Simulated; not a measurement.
Two G0W0 runs on As2O3 (layers cut from the bulk crystal).

The cell holds 10 atoms: 4 As and 6 O. Cell: a = 8.198 Å, b = 4.633 Å, c = 27.500 Å, α = 90.0°, β = 90.0°, γ = 90.0°. It derives from As2O3. Vacuum lies along c.

```xyz
10
Lattice="8.1981 0.0000 0.0000 0.0000 4.6332 0.0000 0.0000 0.0000 27.5000" Properties=species:S:1:pos:R:3
As    7.7788    0.9807   12.6662
O     1.3513    0.7027   12.6770
O     7.1876    3.9581   13.1239
As    4.3197    3.0831   13.2843
O     3.8643    0.2045   13.3811
O     2.8046    2.5210   14.1189
As    2.3492    0.7665   14.2157
O     7.6794    1.6415   14.3761
O     5.3176    3.0193   14.8230
As    7.0882    3.2973   14.8338
```

The structure was relaxed with PBE-D3(BJ). The runs that relaxed it are not among those shown.

The first (start PBE, 2×4×1 mesh, 715 empty bands, screening to 45 eV, PAW set soft_1 files; 4 threads of Arm Neoverse V1, shared host) gave, on its mesh: starting gap 3.97 eV, G0W0 gap 6.61 eV, mean of 1 + 4πα/V (set by the cell height) 1.33, 14 min.

The second gave: starting gap 3.97 eV, G0W0 gap 7.31 eV, mean of 1 + 4πα/V (set by the cell height) 1.35, 82 s.

**Question.** What was changed in the input? Choose among start, files, mesh, bands and cutoff, frequency model or another key.

Changed: empty bands from 715 to 117 and screening cutoff (eV) from 45.0 to 13.5. The starting gap stayed, which rules out the functional and points to the GW step. Other changes could give like numbers; this is the one that was made.

Limits: not at the basis limit; coarse mesh for a sheet; no spin-orbit coupling.

[Paths, hosts, dates, memory and timing lines, banners, echoed tables and standing remarks are left out of the program output.]

[Logs are printed without paths, hosts, clocks, repeated set-up lines and the standing remarks that a program may print on its own settings, such as how far it seeks lower states.]

[Runs of the session that timed out or met a known fault of the program may be left out.]

[Cells called generated may have been cut or substituted from an entry of the Crystallography Open Database or the Materials Project.]

[Hosts, paths, dates, database ids (printed as entryN), source tags and the programs' standing remarks are cut or masked in the printed files.]
